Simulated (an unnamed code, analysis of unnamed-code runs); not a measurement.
# AlGaN2 (P3m1), nudged elastic band: H transfer from N to N (q = +1)

Aim: the barrier of one jump in AlGaN2 (P3m1) at charge +1: H transfer from N to N. The model is a cell of 72 host atoms with 1 H put in; H is the atom that moves.

Method: plane-wave PAW DFT, HSE06; nudged elastic band between two relaxed defect structures at fixed charge in a uniform background, in the unnamed code.

## (1) Starting point

The cell holds 73 atoms: 18 Al, 18 Ga, 36 N and 1 H. Cell: a = 9.440 Å, b = 9.440 Å, c = 10.193 Å, α = 90.0°, β = 90.0°, γ = 120.0°. It derives from AlGaN2 (space group P3m1). Nearest the centre at fractional (0.278, 0.389, 0.435): H73 at 0.50 Å, Al33 at 1.12 Å, N15 at 1.53 Å, N36 at 1.54 Å, Ga10 at 2.11 Å, Al9 at 2.49 Å, Al41 at 2.49 Å, N7 at 2.70 Å. The cell carries charge +1.

Coordinates:

```xyz
73
Lattice="9.4401 0.0000 0.0000 -4.7200 8.1753 0.0000 0.0000 0.0000 10.1926" Properties=species:S:1:pos:R:3 pbc="T T T"
Al    0.0000    0.0000    5.0939
Ga    1.5733    0.9084    2.5339
N     1.5733    0.9084    0.5736
N     0.0000    0.0000    3.1959
Al    0.0000    0.0000   10.1902
Ga    1.5733    0.9084    7.6302
N     1.5733    0.9084    5.6700
N     0.0000    0.0000    8.2923
Al   -1.5733    2.7251    5.0939
Ga    0.0000    3.6335    2.5339
N     0.0000    3.6335    0.5736
N    -1.5733    2.7251    3.1959
Al   -1.5733    2.7251   10.1902
Ga    0.0000    3.6335    7.6302
N     0.0000    3.6335    5.6700
N    -1.5733    2.7251    8.2923
Al   -3.1467    5.4502    5.0939
Ga   -1.5733    6.3586    2.5339
N    -1.5733    6.3586    0.5736
N    -3.1467    5.4502    3.1959
Al   -3.1467    5.4502   10.1902
Ga   -1.5733    6.3586    7.6302
N    -1.5733    6.3586    5.6700
N    -3.1467    5.4502    8.2923
Al    3.1467    0.0000    5.0939
Ga    4.7200    0.9084    2.5339
N     4.7200    0.9084    0.5736
N     3.1467    0.0000    3.1959
Al    3.1467    0.0000   10.1902
Ga    4.7200    0.9084    7.6302
N     4.7200    0.9084    5.6700
N     3.1467    0.0000    8.2923
Al    1.5733    2.7251    5.0939
Ga    3.1467    3.6335    2.5339
N     3.1467    3.6335    0.5736
N     1.5733    2.7251    3.1959
Al    1.5733    2.7251   10.1902
Ga    3.1467    3.6335    7.6302
N     3.1467    3.6335    5.6700
N     1.5733    2.7251    8.2923
Al    0.0000    5.4502    5.0939
Ga    1.5733    6.3586    2.5339
N     1.5733    6.3586    0.5736
N     0.0000    5.4502    3.1959
Al    0.0000    5.4502   10.1902
Ga    1.5733    6.3586    7.6302
N     1.5733    6.3586    5.6700
N     0.0000    5.4502    8.2923
Al    6.2934    0.0000    5.0939
Ga    7.8667    0.9084    2.5339
N     7.8667    0.9084    0.5736
N     6.2934    0.0000    3.1959
Al    6.2934    0.0000   10.1902
Ga    7.8667    0.9084    7.6302
N     7.8667    0.9084    5.6700
N     6.2934    0.0000    8.2923
Al    4.7200    2.7251    5.0939
Ga    6.2934    3.6335    2.5339
N     6.2934    3.6335    0.5736
N     4.7200    2.7251    3.1959
Al    4.7200    2.7251   10.1902
Ga    6.2934    3.6335    7.6302
N     6.2934    3.6335    5.6700
N     4.7200    2.7251    8.2923
Al    3.1467    5.4502    5.0939
Ga    4.7200    6.3586    2.5339
N     4.7200    6.3586    0.5736
N     3.1467    5.4502    3.1959
Al    3.1467    5.4502   10.1902
Ga    4.7200    6.3586    7.6302
N     4.7200    6.3586    5.6700
N     3.1467    5.4502    8.2923
H     1.0441    3.0307    4.0305
```

The cell's shortest repeat is 9.4 Å.

## (2) Relaxation of the start point, charge +1

The ends come first: from an unrelaxed start the top is counted from too high an energy, and the barrier comes out too low. Small random displacements break the symmetry of the ideal sites, so that the defect can distort if it gains by it. The charge of +1 is set by the electron count, and a uniform background keeps the cell neutral.

qp1.start/input.yaml reads:

```yaml
crystal:
  lattice:
    - [9.44005651, 0.0, 0.0]
    - [-4.72002825, 8.17532875, 0.0]
    - [0.0, 0.0, 10.19263617]
  atoms:
    - { symbol: Al, position: [0.0, 0.0, 0.49976451] }
    - { symbol: Ga, position: [0.22222222, 0.11111111, 0.24860215] }
    - { symbol: "N", position: [0.22222222, 0.11111111, 0.05627953] }
    - { symbol: "N", position: [0.0, 0.0, 0.31355382] }
    - { symbol: Al, position: [0.0, 0.0, 0.99976451] }
    - { symbol: Ga, position: [0.22222222, 0.11111111, 0.74860215] }
    - { symbol: "N", position: [0.22222222, 0.11111111, 0.55627953] }
    - { symbol: "N", position: [0.0, 0.0, 0.81355382] }
    - { symbol: Al, position: [0.0, 0.33333333, 0.49976451] }
    - { symbol: Ga, position: [0.22222222, 0.44444444, 0.24860215] }
    - { symbol: "N", position: [0.22222222, 0.44444444, 0.05627953] }
    - { symbol: "N", position: [0.0, 0.33333333, 0.31355382] }
    - { symbol: Al, position: [0.0, 0.33333333, 0.99976451] }
    - { symbol: Ga, position: [0.22222222, 0.44444444, 0.74860215] }
    - { symbol: "N", position: [0.22222222, 0.44444444, 0.55627953] }
    - { symbol: "N", position: [0.0, 0.33333333, 0.81355382] }
    - { symbol: Al, position: [0.0, 0.66666667, 0.49976451] }
    - { symbol: Ga, position: [0.22222222, 0.77777778, 0.24860215] }
    - { symbol: "N", position: [0.22222222, 0.77777778, 0.05627953] }
    - { symbol: "N", position: [0.0, 0.66666667, 0.31355382] }
    - { symbol: Al, position: [0.0, 0.66666667, 0.99976451] }
    - { symbol: Ga, position: [0.22222222, 0.77777778, 0.74860215] }
    - { symbol: "N", position: [0.22222222, 0.77777778, 0.55627953] }
    - { symbol: "N", position: [0.0, 0.66666667, 0.81355382] }
    - { symbol: Al, position: [0.33333333, 0.0, 0.49976451] }
    - { symbol: Ga, position: [0.55555556, 0.11111111, 0.24860215] }
    - { symbol: "N", position: [0.55555556, 0.11111111, 0.05627953] }
    - { symbol: "N", position: [0.33333333, 0.0, 0.31355382] }
    - { symbol: Al, position: [0.33333333, 0.0, 0.99976451] }
    - { symbol: Ga, position: [0.55555556, 0.11111111, 0.74860215] }
    - { symbol: "N", position: [0.55555556, 0.11111111, 0.55627953] }
    - { symbol: "N", position: [0.33333333, 0.0, 0.81355382] }
    - { symbol: Al, position: [0.33333333, 0.33333333, 0.49976451] }
    - { symbol: Ga, position: [0.55555556, 0.44444444, 0.24860215] }
    - { symbol: "N", position: [0.55555556, 0.44444444, 0.05627953] }
    - { symbol: "N", position: [0.33333333, 0.33333333, 0.31355382] }
    - { symbol: Al, position: [0.33333333, 0.33333333, 0.99976451] }
    - { symbol: Ga, position: [0.55555556, 0.44444444, 0.74860215] }
    - { symbol: "N", position: [0.55555556, 0.44444444, 0.55627953] }
    - { symbol: "N", position: [0.33333333, 0.33333333, 0.81355382] }
    - { symbol: Al, position: [0.33333333, 0.66666667, 0.49976451] }
    - { symbol: Ga, position: [0.55555556, 0.77777778, 0.24860215] }
    - { symbol: "N", position: [0.55555556, 0.77777778, 0.05627953] }
    - { symbol: "N", position: [0.33333333, 0.66666667, 0.31355382] }
    - { symbol: Al, position: [0.33333333, 0.66666667, 0.99976451] }
    - { symbol: Ga, position: [0.55555556, 0.77777778, 0.74860215] }
    - { symbol: "N", position: [0.55555556, 0.77777778, 0.55627953] }
    - { symbol: "N", position: [0.33333333, 0.66666667, 0.81355382] }
    - { symbol: Al, position: [0.66666667, 0.0, 0.49976451] }
    - { symbol: Ga, position: [0.88888889, 0.11111111, 0.24860215] }
    - { symbol: "N", position: [0.88888889, 0.11111111, 0.05627953] }
    - { symbol: "N", position: [0.66666667, 0.0, 0.31355382] }
    - { symbol: Al, position: [0.66666667, 0.0, 0.99976451] }
    - { symbol: Ga, position: [0.88888889, 0.11111111, 0.74860215] }
    - { symbol: "N", position: [0.88888889, 0.11111111, 0.55627953] }
    - { symbol: "N", position: [0.66666667, 0.0, 0.81355382] }
    - { symbol: Al, position: [0.66666667, 0.33333333, 0.49976451] }
    - { symbol: Ga, position: [0.88888889, 0.44444444, 0.24860215] }
    - { symbol: "N", position: [0.88888889, 0.44444444, 0.05627953] }
    - { symbol: "N", position: [0.66666667, 0.33333333, 0.31355382] }
    - { symbol: Al, position: [0.66666667, 0.33333333, 0.99976451] }
    - { symbol: Ga, position: [0.88888889, 0.44444444, 0.74860215] }
    - { symbol: "N", position: [0.88888889, 0.44444444, 0.55627953] }
    - { symbol: "N", position: [0.66666667, 0.33333333, 0.81355382] }
    - { symbol: Al, position: [0.66666667, 0.66666667, 0.49976451] }
    - { symbol: Ga, position: [0.88888889, 0.77777778, 0.24860215] }
    - { symbol: "N", position: [0.88888889, 0.77777778, 0.05627953] }
    - { symbol: "N", position: [0.66666667, 0.66666667, 0.31355382] }
    - { symbol: Al, position: [0.66666667, 0.66666667, 0.99976451] }
    - { symbol: Ga, position: [0.88888889, 0.77777778, 0.74860215] }
    - { symbol: "N", position: [0.88888889, 0.77777778, 0.55627953] }
    - { symbol: "N", position: [0.66666667, 0.66666667, 0.81355382] }
    - { symbol: H, position: [0.295954, 0.370712, 0.395431] }
total_charge: 1
basis:
  ecutwfc: 420
  xc_grid: 2
hamiltonian:
  xc: hse06
kpoints:
  mp_grid: { grid: [1, 1, 1], shift: [0.25, 0.25, 0.25] }
scf:
  occupations: { method: fixed }
  max_iter: 100
output:
  forces: true
relax:
  f_tol: 0.02
  max_steps: 70
  random_displacement: { amplitude: 0.03, seed: 9843 }
```

Launch:

```sh
$ dft run input.yaml --threads 32 --pin off --max-ram 84787MiB --backend cuda --events-out ev --progress --plain --runs-dir out --max-vram 78GiB
```

The program printed:

```text
Warning: kpoints.mp_grid.shift: disabling space-group detection — at a shift other than 0 and half a step a hybrid functional's run that is held to the crystal's symmetry can end above its lowest stat [...]
[...]
exact exchange: scf.exx.singularity resolves to wigner_seitz, which cuts the screened interaction at the faces of the exchange supercell's Wigner-Seitz cell, so that each pair interacts once, at the s [...]
Engine: dft, aarch64-unknown-linux-gnu
[...]
Pseudopotential: Al, paw, valence charge 3, recommended cutoff 420 eV (normal), Al.paw
Pseudopotential: Ga, paw, valence charge 13, recommended cutoff 420 eV (normal), Ga.paw
Pseudopotential: N, paw, valence charge 5, recommended cutoff 420 eV (normal), N.paw
Pseudopotential: H, paw, valence charge 1, recommended cutoff 420 eV (normal), H.paw
Functional definition: HSE06
[...]
Crystal: 73 atoms, lattice volume = 786.622 Å³
[...]
Bands: 307, of which v1, the nominal top of the filled ones, is band 234 counted from 1 (233 counted from 0)
[...]
k-points: 1
[...]
SCF 1 converged in 11 iterations: F = -91680.818540 eV  dr2 = 9.35e-8
[...]
relax step   2: F+E_penalty+E_count = -91700.26052033 eV  Δ(F+E_penalty+E_count) = -2.026e0 eV  max|allowed force component| = 5.142e0 eV/Å  Δτ_max = 0.1207 Å  (14 SCF iters, dr2 threshold 1.00e-4 eV, [...]
[...]
relax step   4: F+E_penalty+E_count = -91701.29779158 eV  Δ(F+E_penalty+E_count) = -1.256e-1 eV  max|allowed force component| = 3.129e-1 eV/Å  Δτ_max = 0.0981 Å  (10 SCF iters, dr2 threshold 9.46e-5 e [...]
[...]
hybrid outer 3: dexx = +5.555e-8 eV, tail = 1.29e-7 eV, Δε = 2.21e-4 eV (about 5.93e-5 eV left of the loop's levels), ΔF = 1.32e-2 eV/Å (tail 1.11e-2)
[...]
SCF 48 converged in 7 iterations: F = -91701.485867 eV  dr2 = 4.88e-7
[...]
hybrid outer 1: dexx = +7.276e-12 eV, tail = 1.30e-10 eV
[...]
```

It took 69 s on 1 × NVIDIA GB200 with 32 threads of Arm Neoverse V2, shared host; peak memory 2.2 GiB; 4.5 min of CPU time.

Relaxation path:

| step | energy less that of the first step (eV) | largest force component (eV/Å) |
| --- | --- | --- |
| 1 | 0.0000 | 10.4192 |
| 2 | -2.0256 | 5.1418 |
| 3 | -2.9373 | 1.2304 |
| 4 | -3.0629 | 0.3129 |
| 5 | -3.0758 | 0.2151 |
| 6 | -3.0946 | 0.4493 |
| 7 | -3.1256 | 0.6351 |
| 8 | -3.1591 | 0.9121 |
| 9 | -3.2168 | 0.4235 |
| 10 | -3.2049 | 0.9854 |
| 11 | -3.2398 | 0.1723 |
| 12 | -3.2499 | 0.0612 |
| 13 | -3.2506 | 0.0372 |
| 14 | -3.2506 | 0.0588 |
| 15 | -3.2506 | 0.0372 |
| 16 | -3.2506 | 0.0588 |
| 17 | -3.2507 | 0.0320 |
| 18 | -3.2510 | 0.0092 |
| 19 | -3.2510 | 0.0092 |

Relaxation steps 10, 14, 16 were tried and not accepted.

The atoms that moved most (Å, from the sites as typed, ahead of the random displacement, the mean shift of all atoms taken out):

```
atom      dx      dy      dz  length
 H73  -0.431  -0.872  -0.495   1.092
Ga10  -0.076   0.117  -0.067   0.155
 Ga2   0.058  -0.115  -0.072   0.148
Al33   0.041   0.031   0.135   0.145
 N36  -0.104  -0.055   0.060   0.132
Ga34   0.045   0.038  -0.008   0.060
 N39   0.032   0.024   0.023   0.046
 N44   0.008   0.037   0.013   0.040
```

Neighbours of H73 at the end:

```csv
atom,distance (Å)
N36,1.036
Ga2,2.013
Ga10,2.038
Al33,2.057
N4,2.240
N12,2.273
N7,2.665
N15,2.682
Ga50,2.700
Al1,2.731
```

This step gave:

- free energy: -91701.4859 eV
- r.m.s. move of the farther half of the atoms: 0.01383 Å
- largest move from the ideal geometry of this structure, a common shift of the far atoms taken out: 1.105 Å

The relaxation gained 3.251 eV and ended with a largest force component of 0.0092 eV/Å.

## (3) Relaxation of the end point, charge +1

The end point is relaxed in the same cell and settings, so that the two energies compare. Atoms more than 3.2 Å from the middle of the hop start where the first relaxation left them, the nearer ones on or close to their ideal places, with small random displacements.

qp1.end/input.yaml reads:

```yaml
crystal:
  lattice:
    - [9.44005651, 0.0, 0.0]
    - [-4.72002825, 8.17532875, 0.0]
    - [0.0, 0.0, 10.19263617]
  atoms:
    - { symbol: Al, position: [0.00079453, -0.00012273, 0.50107192] }
    - { symbol: Ga, position: [0.22222222, 0.11111111, 0.24860215] }
    - { symbol: "N", position: [0.2223465, 0.10979165, 0.05379508] }
    - { symbol: "N", position: [0.0022089, 0.00162661, 0.31369608] }
    - { symbol: Al, position: [-0.00182778, -0.00120946, 0.99829879] }
    - { symbol: Ga, position: [0.22176845, 0.11010317, 0.75017975] }
    - { symbol: "N", position: [0.22222222, 0.11111111, 0.55627953] }
    - { symbol: "N", position: [-0.00042545, -3.25e-05, 0.81332891] }
    - { symbol: Al, position: [0.0, 0.33333333, 0.49976451] }
    - { symbol: Ga, position: [0.22222222, 0.44444444, 0.24860215] }
    - { symbol: "N", position: [0.22244979, 0.44542444, 0.05402697] }
    - { symbol: "N", position: [0.0, 0.33333333, 0.31355382] }
    - { symbol: Al, position: [-0.00170039, 0.33290302, 0.99839952] }
    - { symbol: Ga, position: [0.2217888, 0.44561064, 0.7501475] }
    - { symbol: "N", position: [0.22222222, 0.44444444, 0.55627953] }
    - { symbol: "N", position: [-0.00036081, 0.33369841, 0.81337558] }
    - { symbol: Al, position: [0.00044262, 0.66692625, 0.50013457] }
    - { symbol: Ga, position: [0.2213803, 0.77742906, 0.24875454] }
    - { symbol: "N", position: [0.22210292, 0.77746786, 0.05660115] }
    - { symbol: "N", position: [-0.00085316, 0.66665181, 0.31387442] }
    - { symbol: Al, position: [-0.00050778, 0.66645567, 0.99965083] }
    - { symbol: Ga, position: [0.22169524, 0.7777942, 0.74842316] }
    - { symbol: "N", position: [0.22263548, 0.77774333, 0.55614965] }
    - { symbol: "N", position: [-0.0001385, 0.66695892, 0.81397106] }
    - { symbol: Al, position: [0.33439985, 6.604e-05, 0.50088464] }
    - { symbol: Ga, position: [0.556549, 0.1102813, 0.24840696] }
    - { symbol: "N", position: [0.55560199, 0.11053305, 0.05659955] }
    - { symbol: "N", position: [0.33511062, -0.0011808, 0.31437884] }
    - { symbol: Al, position: [0.33439415, -0.00120898, 0.99740935] }
    - { symbol: Ga, position: [0.55612364, 0.11143961, 0.74888053] }
    - { symbol: "N", position: [0.55668263, 0.11131054, 0.55644213] }
    - { symbol: "N", position: [0.33379183, -8.891e-05, 0.81287557] }
    - { symbol: Al, position: [0.33333333, 0.33333333, 0.49976451] }
    - { symbol: Ga, position: [0.55555556, 0.44444444, 0.24860215] }
    - { symbol: "N", position: [0.5529184, 0.44294667, 0.05843773] }
    - { symbol: "N", position: [0.33333333, 0.33333333, 0.31355382] }
    - { symbol: Al, position: [0.33210381, 0.33278537, 0.99807415] }
    - { symbol: Ga, position: [0.55715189, 0.44557475, 0.75120693] }
    - { symbol: "N", position: [0.55555556, 0.44444444, 0.55627953] }
    - { symbol: "N", position: [0.33333844, 0.33366907, 0.81294449] }
    - { symbol: Al, position: [0.33333333, 0.66666667, 0.49976451] }
    - { symbol: Ga, position: [0.55648838, 0.78026076, 0.24840457] }
    - { symbol: "N", position: [0.5556438, 0.77807045, 0.05659458] }
    - { symbol: "N", position: [0.33333333, 0.66666667, 0.31355382] }
    - { symbol: Al, position: [0.33438655, 0.66889905, 0.99751901] }
    - { symbol: Ga, position: [0.55613136, 0.77872367, 0.74892494] }
    - { symbol: "N", position: [0.55668511, 0.77836835, 0.55651497] }
    - { symbol: "N", position: [0.33381711, 0.66788504, 0.81292096] }
    - { symbol: Al, position: [0.66803525, 0.0007504, 0.50020353] }
    - { symbol: Ga, position: [0.88921877, 0.11175265, 0.24764421] }
    - { symbol: "N", position: [0.88956498, 0.11126081, 0.05609806] }
    - { symbol: "N", position: [0.66864964, 0.0013399, 0.31403129] }
    - { symbol: Al, position: [0.66714922, 0.00032933, 0.99898771] }
    - { symbol: Ga, position: [0.88906952, 0.11157119, 0.74855703] }
    - { symbol: "N", position: [0.89062129, 0.11181472, 0.55593917] }
    - { symbol: "N", position: [0.66719344, 0.00065819, 0.81355336] }
    - { symbol: Al, position: [0.66768862, 0.33314988, 0.50121045] }
    - { symbol: Ga, position: [0.88749483, 0.4444499, 0.24939944] }
    - { symbol: "N", position: [0.88816693, 0.4439505, 0.05733056] }
    - { symbol: "N", position: [0.6631915, 0.33244066, 0.31462311] }
    - { symbol: Al, position: [0.66622969, 0.33227407, 0.99982232] }
    - { symbol: Ga, position: [0.88880111, 0.44502257, 0.74917359] }
    - { symbol: "N", position: [0.88973531, 0.44463201, 0.55638719] }
    - { symbol: "N", position: [0.66669505, 0.33352586, 0.81457874] }
    - { symbol: Al, position: [0.66764953, 0.66798783, 0.50130162] }
    - { symbol: Ga, position: [0.88745428, 0.77706964, 0.24946702] }
    - { symbol: "N", position: [0.88818562, 0.77717533, 0.05740092] }
    - { symbol: "N", position: [0.66316993, 0.66486879, 0.31474847] }
    - { symbol: Al, position: [0.66624487, 0.66744953, 0.99980502] }
    - { symbol: Ga, position: [0.88879009, 0.77772946, 0.74916013] }
    - { symbol: "N", position: [0.88969019, 0.77803121, 0.55637911] }
    - { symbol: "N", position: [0.66672256, 0.66724816, 0.81457191] }
    - { symbol: H, position: [0.259601, 0.407066, 0.47455] }
total_charge: 1
basis:
  ecutwfc: 420
  xc_grid: 2
hamiltonian:
  xc: hse06
kpoints:
  mp_grid: { grid: [1, 1, 1], shift: [0.25, 0.25, 0.25] }
scf:
  occupations: { method: fixed }
  max_iter: 100
output:
  forces: true
relax:
  f_tol: 0.02
  max_steps: 70
  random_displacement: { amplitude: 0.01, seed: 9843 }
```

The program printed:

```text
[...]
Bands: 307, of which v1, the nominal top of the filled ones, is band 234 counted from 1 (233 counted from 0)
[...]
k-points: 1
[...]
SCF 1 converged in 12 iterations: F = -91680.777669 eV  dr2 = 7.00e-9
[...]
relax step   1: F+E_penalty+E_count = -91698.19058026 eV  Δ(F+E_penalty+E_count) = +0.000e0 eV  max|allowed force component| = 1.200e1 eV/Å  Δτ_max = 0.0000 Å  (23 SCF iters, accepted)
[...]
relax step   3: F+E_penalty+E_count = -91701.09777346 eV  Δ(F+E_penalty+E_count) = -9.360e-1 eV  max|allowed force component| = 1.547e0 eV/Å  Δτ_max = 0.1404 Å  (12 SCF iters, dr2 threshold 1.00e-4 eV [...]
[...]
SCF 22 converged in 3 iterations: F = -91701.370759 eV  dr2 = 1.52e-9
[...]
```

It took 44 s on 1 × NVIDIA GB200 with 32 threads; peak memory 2.1 GiB.

The steps of the relaxation:

```
step  energy less that of the first step (eV)  largest force component (eV/Å)
   1                                   0.0000                         11.9972
   2                                  -1.9712                          5.8438
   3                                  -2.9072                          1.5471
   4                                  -3.1209                          0.7113
   5                                  -3.1476                          1.0529
   6                                  -3.1783                          0.1142
   7                                  -3.1783                          0.1135
   8                                  -3.1786                          0.0747
   9                                  -3.1802                          0.0233
  10                                  -3.1803                          0.0196
```

The atoms that moved most (Å, from the sites as typed, ahead of the random displacement):

```csv
atom,dx,dy,dz,length
H73,-0.545,0.318,-0.265,0.685
Al33,0.107,-0.061,0.007,0.124
Al41,0.011,0.120,0.011,0.121
Al9,-0.097,-0.068,0.011,0.119
Ga14,0.012,-0.010,0.110,0.111
N15,0.013,-0.007,-0.069,0.070
Ga10,0.007,-0.004,-0.069,0.070
Al37,0.032,-0.008,0.012,0.036
```

Neighbours of H73 at the end:

| atom | distance (Å) |
| --- | --- |
| N15 | 1.030 |
| Al41 | 1.997 |
| Al9 | 1.999 |
| Al33 | 2.031 |
| Ga10 | 2.108 |
| N44 | 2.246 |
| N12 | 2.249 |
| N36 | 2.283 |

Read from the output:

| Item | Value |
| --- | --- |
| free energy | -91701.3709 eV |
| r.m.s. move of the farther half of the atoms | 0.009434 Å |
| largest move from the ideal geometry of this structure, a common shift of the far atoms taken out | 0.6940 Å |

The relaxation gained 3.180 eV and ended with a largest force component of 0.020 eV/Å. The end lies 0.115 eV above the start.

(Continued in part 2 of 2.)

[Logs are printed without paths, hosts, clocks, repeated set-up lines and the standing remarks that a program may print on its own settings, such as how far it seeks lower states.]

[Hosts, paths, dates, database ids (printed as entryN), source tags and the programs' standing remarks are cut or masked in the printed files.]
